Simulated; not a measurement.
Rows from a G0W0 calculation on S on the O site in HfO2 (24-atom cell) (G0W0 on LDA, plane waves, PAW; PAW set soft_1; 3×3×3 mesh, 536 empty bands, screening to 130 eV, PAW set soft_1 files), in eV. Spin-orbit coupling is left out.

| row | k | band | start | Σx | Σc at the solution | Vxc |
| --- | --- | --- | --- | --- | --- | --- |
| A | (0.333, -0.333, -0.333) | c1 | 16.827 | -11.857 | -4.209 | -17.403 |
| B | (0.333, -0.333, -0.333) | c2 | 17.484 | -11.682 | -4.502 | -17.573 |
| C | Γ | v1 | 13.376 | -24.060 | 3.570 | -20.191 |
| D | (0.333, -0.333, -0.333) | v1 | 13.079 | -23.783 | 3.586 | -19.873 |
| E | Γ | c1 | 17.045 | -11.355 | -4.325 | -16.994 |
| F | Γ | c2 | 17.131 | -11.183 | -4.453 | -16.972 |

Question: Work out each quasiparticle level and how far it moved.

The quasiparticle equation reads E = start + Σx + Σc(E) − Vxc.

| row | E (eV) | shift (eV) |
| --- | --- | --- |
| A | 18.164 | +1.337 |
| B | 18.872 | +1.388 |
| C | 13.077 | −0.299 |
| D | 12.755 | −0.324 |
| E | 18.359 | +1.314 |
| F | 18.467 | +1.336 |

The gap over the computed points goes from 3.45 eV to 5.09 eV.

Limits: not at the basis limit; no spin-orbit coupling.

Wall times in the study that this comes from, which may hold more runs than are used here (23 to 24 atoms, charge 0 to +2, cutoff 420 eV), all on 1 × NVIDIA H100 80GB HBM3 (shared by up to 6 runs) with 3 threads of AMD EPYC 7R13 (Zen 3), shared host:

| run | level | formula | k-mesh | empty bands | screening cutoff | frequencies | runs | wall time |
| --- | --- | --- | --- | --- | --- | --- | --- | --- |
| relaxation of atoms | LDA | various | 2×2×2 | – | – | – | 4 | 9.9 to 23 s each |
| SCF | LDA | various | 3×3×3 | – | – | – | 4 | 5.5 to 21 s each |
| G0W0 | LDA | various | 3×3×3 | 536 | 130 eV | contour deformation | 4 | 74 s to 3.5 min each |
| SCF | HSE06 | various | 3×3×3 | – | – | – | 4 | 38 to 74 s each |
| SCF | LDA, spin-polarised | Hf8SO15; Hf7SnO16; Hf8O15 | 3×3×3 | – | – | – | 3 | 20 to 25 s each |

[Runs of the session that timed out or met a known fault of the program may be left out.]

[Cells called generated may have been cut or substituted from an entry of the Crystallography Open Database or the Materials Project.]

[Hosts, paths, dates, database ids (printed as entryN), source tags and the programs' standing remarks are cut or masked in the printed files.]
